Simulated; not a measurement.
# Monolayer Al2ZnS4: surface electronic structure, part 3 of 4

How far below the vacuum do the levels of monolayer Al2ZnS4 lie, and where along the normal do they sit?

DFT, PBEsol, plane-wave PAW, default files, scalar-relativistic (the session's first sound run).

So far, work function, upper face (eV): step 3 (relaxing the atoms) 6.74.

### 4. Layer-resolved bands, DOS and potential (continued)

Maxima picked by a test of local sharpness, so broad peaks and shoulders can be missing; peaks within 0.45 eV of a curve's cut are left out. Valence peaks, by row:

```
photon energy (eV)  binding energy (eV)  height (% of the maximum within 13 eV)  main shell  its share (%)
               100                 11.7                                   6.385        S 3s          79.21
               100                    6                                     100       Zn 3d          97.19
               100                 2.65                                   9.321        S 3p          69.98
               100                 0.65                                   16.98        S 3p          82.41
              1487                13.35                                   18.25        S 3s          95.49
              1487                11.75                                   22.14        S 3s          91.03
              1487                    6                                     100       Zn 3d          92.96
              1487                 2.65                                   13.16        S 3p          72.19
              1487                 0.65                                   15.31        S 3p          73.02
              5950                 14.7                                   78.72        S 3s          96.26
              5950                13.35                                   98.27        S 3s          96.92
              5950                11.75                                     100        S 3s          93.45
              5950                  7.4                                   23.56       Al 3s          37.48
              5950                 5.95                                   67.54       Zn 3d          69.91
              5950                 4.35                                   29.45       Zn 4s           32.6
              5950                 2.65                                   17.43        S 3p          58.96
              5950                 1.75                                   8.484        S 3p             36
              5950                  0.7                                   20.19        S 3p          51.47
              5950                 0.15                                   7.465        S 3s          35.65
              8048                 14.7                                   81.58        S 3s          96.44
              8048                13.35                                   100.2        S 3s           96.9
              8048                11.75                                     100        S 3s          93.06
              8048                 7.45                                   22.06        S 3s          40.54
              8048                 5.95                                   47.61       Zn 3d             59
              8048                 4.35                                   27.47       Zn 4s             39
              8048                 2.65                                   14.08        S 3p           51.9
              8048                 1.75                                   7.396        S 3s          34.74
              8048                  0.7                                   16.78        S 3p          43.19
              8048                 0.15                                   6.618        S 3s          41.52
```

From the Fermi level. Planar mean, electrostatic potential against z:

```
z (Å)  planar mean, electrostatic potential (eV)
  0.0                                       5.04
  0.5                                       4.35
  1.0                                       3.66
  1.5                                       3.44
  2.0                                       3.44
  2.5                                       3.44
  3.0                                       3.44
  3.5                                       3.44
  4.0                                       3.44
  4.5                                       3.43
  5.0                                       3.42
  5.5                                       3.37
  6.0                                       3.12
  6.5                                       1.95
  7.0                                      -3.22
  7.5                                      -8.73
  8.0                                      -10.8
  8.5                                      -6.42
  9.0                                      -4.10
  9.5                                     0.0410
 10.0                                      -1.02
 10.5                                      -5.54
 11.0                                      -6.30
 11.5                                      -4.95
 12.0                                      -4.68
 12.5                                      -6.84
 13.0                                      -7.68
 13.5                                      -4.68
 14.0                                       1.68
 14.5                                       3.64
 15.0                                       1.09
 15.5                                      -5.38
 16.0                                      -10.7
 16.5                                      -6.54
 17.0                                      0.773
 17.5                                       5.47
 18.0                                       6.47
 18.5                                       6.68
 19.0                                       6.73
 19.5                                       6.73
 20.0                                       6.74
 20.5                                       6.74
 21.0                                       6.74
 21.5                                       6.74
 22.0                                       6.74
 22.5                                       6.74
 23.0                                       6.43
 23.5                                       5.74
```

The intensity has structure finer than the step of the table below, so its rows give means over 1 eV, whole bins alone (the curve runs from -17.8 to 1.43 eV). Peaks (eV: height): S K-beta -4.5: 99.9, -0.8: 69.0; S K-beta, E along x -2.8: 101; S K-beta, E along y -2.8: 101; S K-beta, E along z -4.4: 106, -0.7: 129; S L2,3 -13.5: 99.7, -11.8: 82.4.

Shapes are the site's partial DOS without matrix elements, which overweights lines from ligand s bands. The intensity by emission energy less the core level's binding energy, zero at the Fermi level; means over each step; 7 of 11 lines; values in % of the unpolarised maximum:

```
emission energy less the core level's binding energy (eV)  S K-beta  S K-beta, E along x  S K-beta, E along y  S K-beta, E along z  S L2,3  Zn L-alpha  Al K-beta
                                                      -17     0.674                0.641                0.641                0.741    8.11       0.284       7.67
                                                      -16      1.01                0.899                0.899                 1.22    30.7       0.350       23.1
                                                      -15      1.47                 1.30                 1.30                 1.81    82.5       0.449       56.8
                                                      -14      1.65                 1.51                 1.51                 1.93    92.3       0.618       61.4
                                                      -13      1.82                 1.70                 1.70                 2.07    77.6       0.978       37.1
                                                      -12      2.23                 2.15                 2.15                 2.39    72.3        1.73       12.0
                                                      -11      2.95                 2.98                 2.98                 2.88    32.6        1.85       6.25
                                                      -10      4.96                 5.23                 5.23                 4.42    6.93        2.20       5.71
                                                       -9      13.2                 14.4                 14.4                 10.7    4.06        3.81       11.0
                                                       -8      31.4                 32.7                 32.7                 28.9    6.98        9.13       23.9
                                                       -7      50.3                 52.7                 52.7                 45.3    8.35        37.7       53.5
                                                       -6      71.3                 75.3                 75.3                 63.4    9.48        89.0       88.4
                                                       -5      91.2                 91.5                 91.5                 90.5    10.4        36.1       96.7
                                                       -4      96.0                 93.5                 93.5                  101    8.76        10.9       68.6
                                                       -3      93.0                 96.2                 96.2                 86.7    5.39        5.73       33.2
                                                       -2      61.2                 65.7                 65.7                 52.1    2.46        4.25       12.6
                                                       -1      61.7                 42.8                 42.8                 99.2    3.62        3.83       8.50
                                                        0      30.4                 19.8                 19.8                 51.2    1.85        2.16       10.1
```

Broadened DOS, unweighted empty DOS against E, zero at the Fermi level; read off at these points:

```
E (eV)  broadened DOS, unweighted empty DOS (states/eV/cell)
 -0.93                                                8.0e-6
 -0.82                                                6.0e-5
 -0.72                                                3.7e-4
 -0.62                                               0.00185
 -0.53                                               0.00755
 -0.42                                                0.0254
 -0.33                                                0.0708
 -0.12                                                 0.317
 -0.03                                                 0.520
  0.07                                                 0.728
  0.17                                                 0.886
  0.28                                                 0.963
  0.38                                                 0.977
  0.47                                                 0.981
  0.57                                                  1.03
  0.68                                                  1.14
  0.78                                                  1.29
  0.88                                                  1.47
  0.97                                                  1.67
  1.18                                                  2.08
  1.27                                                  2.25
  1.38                                                  2.37
  1.48                                                  2.45
  1.57                                                  2.56
  1.68                                                  2.75
  1.77                                                  3.05
  1.88                                                  3.38
  1.98                                                  3.64
  2.08                                                  3.75
  2.17                                                  3.71
  2.27                                                  3.53
  2.48                                                  2.82
  2.58                                                  2.36
  2.67                                                  1.93
  2.77                                                  1.69
  2.88                                                  1.72
  2.98                                                  2.04
  3.08                                                  2.56
```

The spectra weight each projected shell by its atomic cross section (Dirac–Hartree–Slater) and angular factor, for linear light with the analyser at 0° from the polarisation. Broadening, on top of any smearing of the DOS itself: a Gaussian of 0.1 eV and a Lorentzian of 0.1 eV plus 0.05 times the binding energy (full widths), Fermi edge at 20 K. Each atom is damped by exp[−depth/(λ cos θ)], θ = 60° from the normal, λ from the universal curve. Curves are cut 10 eV under the photon energy, above any shell that the free atom's threshold puts out of reach, or at the lower edge of the window: 17.8 eV at 100 eV, 17.8 eV at 1486.7 eV, 17.8 eV at 5950 eV and 17.8 eV at 8047.8 eV. A star in tables and legends marks shells that hold the states left over by the projection (1.1 % of the filled ones), a stand-in for orbitals that the files don't project on. Dipole terms alone, which is rough above 3 keV; no background, satellites or final-state effects.

How the area divides among the shells (%):

```
shell  100 eV  1486.7 eV  5950 eV  8047.8 eV
 S 3s     7.0       31.5     71.1       75.7
 S 3p    17.7       16.5      7.6        5.7
Zn 4s     0.4        1.9      6.2        7.2
Zn 3d    74.4       47.3     10.0        6.2
Al 3s     0.3        2.2      4.6        4.8
```

Regions along c: top from 14.5 to 20.5 Å, middle from 11.0 to 13.0 Å, bottom from 3.5 to 9.5 Å.

States with weight above 0.08 nearest the zero at K of the zone, within the window kept, -8.0 to 2.6 eV (levels that the program groups as degenerate share a row):

```
E (eV)  weight, total  weight, top  weight, middle  weight, bottom
 -5.05           1.00         0.08            0.17            0.39
 -4.48           1.00         0.68            0.09            0.03
 -4.02           1.00         0.01            0.15            0.57
 -3.91           1.00         0.13            0.30            0.12
 -2.93           1.00         0.87            0.06            0.01
 -2.49           1.00         0.26            0.25            0.04
 -0.55           1.00         0.96            0.01            0.00
  1.64           1.00         0.02            0.13            0.69
  2.07           1.00         0.03            0.33            0.20
  2.40           1.00         0.01            0.11            0.71
```

States with weight above 0.08 nearest the zero at Γ of the zone, within the window kept, -8.0 to 2.6 eV (levels that the program groups as degenerate share a row):

```
E (eV)  weight, total  weight, top  weight, middle  weight, bottom
 -5.14           1.00         0.19            0.12            0.51
 -4.34           2.00         0.00            0.01            1.97
 -3.55           1.00         0.29            0.24            0.21
 -3.01           2.00         0.01            0.76            0.06
 -2.52           2.00         0.02            0.82            0.03
 -1.11           1.00         0.65            0.12            0.07
  0.28           2.00         1.99            0.01            0.00
  0.32           1.00         0.03            0.06            0.87
  1.68           1.00         0.06            0.44            0.14
  2.06           1.00         0.02            0.48            0.04
```

States with weight above 0.08 nearest the zero at M of the zone, within the window kept, -8.0 to 2.6 eV (levels that the program groups as degenerate share a row):

```
E (eV)  weight, total  weight, top  weight, middle  weight, bottom
 -4.68           1.00         0.07            0.25            0.34
 -4.39           1.00         0.01            0.48            0.05
 -4.33           1.00         0.23            0.12            0.53
 -2.82           1.00         0.28            0.27            0.07
 -2.69           1.00         0.03            0.29            0.03
 -1.25           1.00         0.97            0.01            0.00
 -0.67           1.00         0.90            0.05            0.01
 -0.21           1.00         0.02            0.15            0.66
  0.99           1.00         0.03            0.23            0.48
  1.55           1.00         0.01            0.26            0.52
```

The largest force component on a free atom is 0.070 eV/Å. The relaxation held a dispersion term that this run leaves out, so the two needn't agree; the term doesn't enter the levels. At the Fermi level the DOS is 0.98 states/eV a cell, and on the broadened curves S 3p holds 48 % of the total there.

Cost of the run (SCF, states at listed k-points, fields at the nuclei and DOS, PBEsol, Al2ZnS4, 7 atoms, k-mesh 12×12×1, cutoff 420 eV): 22 s of wall time on 2 threads of Intel Xeon Platinum 8488C (Sapphire Rapids), shared host.

(Continued in part 4 of 4.)

[Logs are printed without paths, hosts, clocks, repeated set-up lines and the standing remarks that a program may print on its own settings, such as how far it seeks lower states.]

[Hosts, paths, dates, database ids (printed as entryN), source tags and the programs' standing remarks are cut or masked in the printed files.]

[Maps of the electrostatic potential energy from the program leave out the sawtooth potential of an applied field or a dipole correction, so their vacuum need not be flat; work functions include it.]
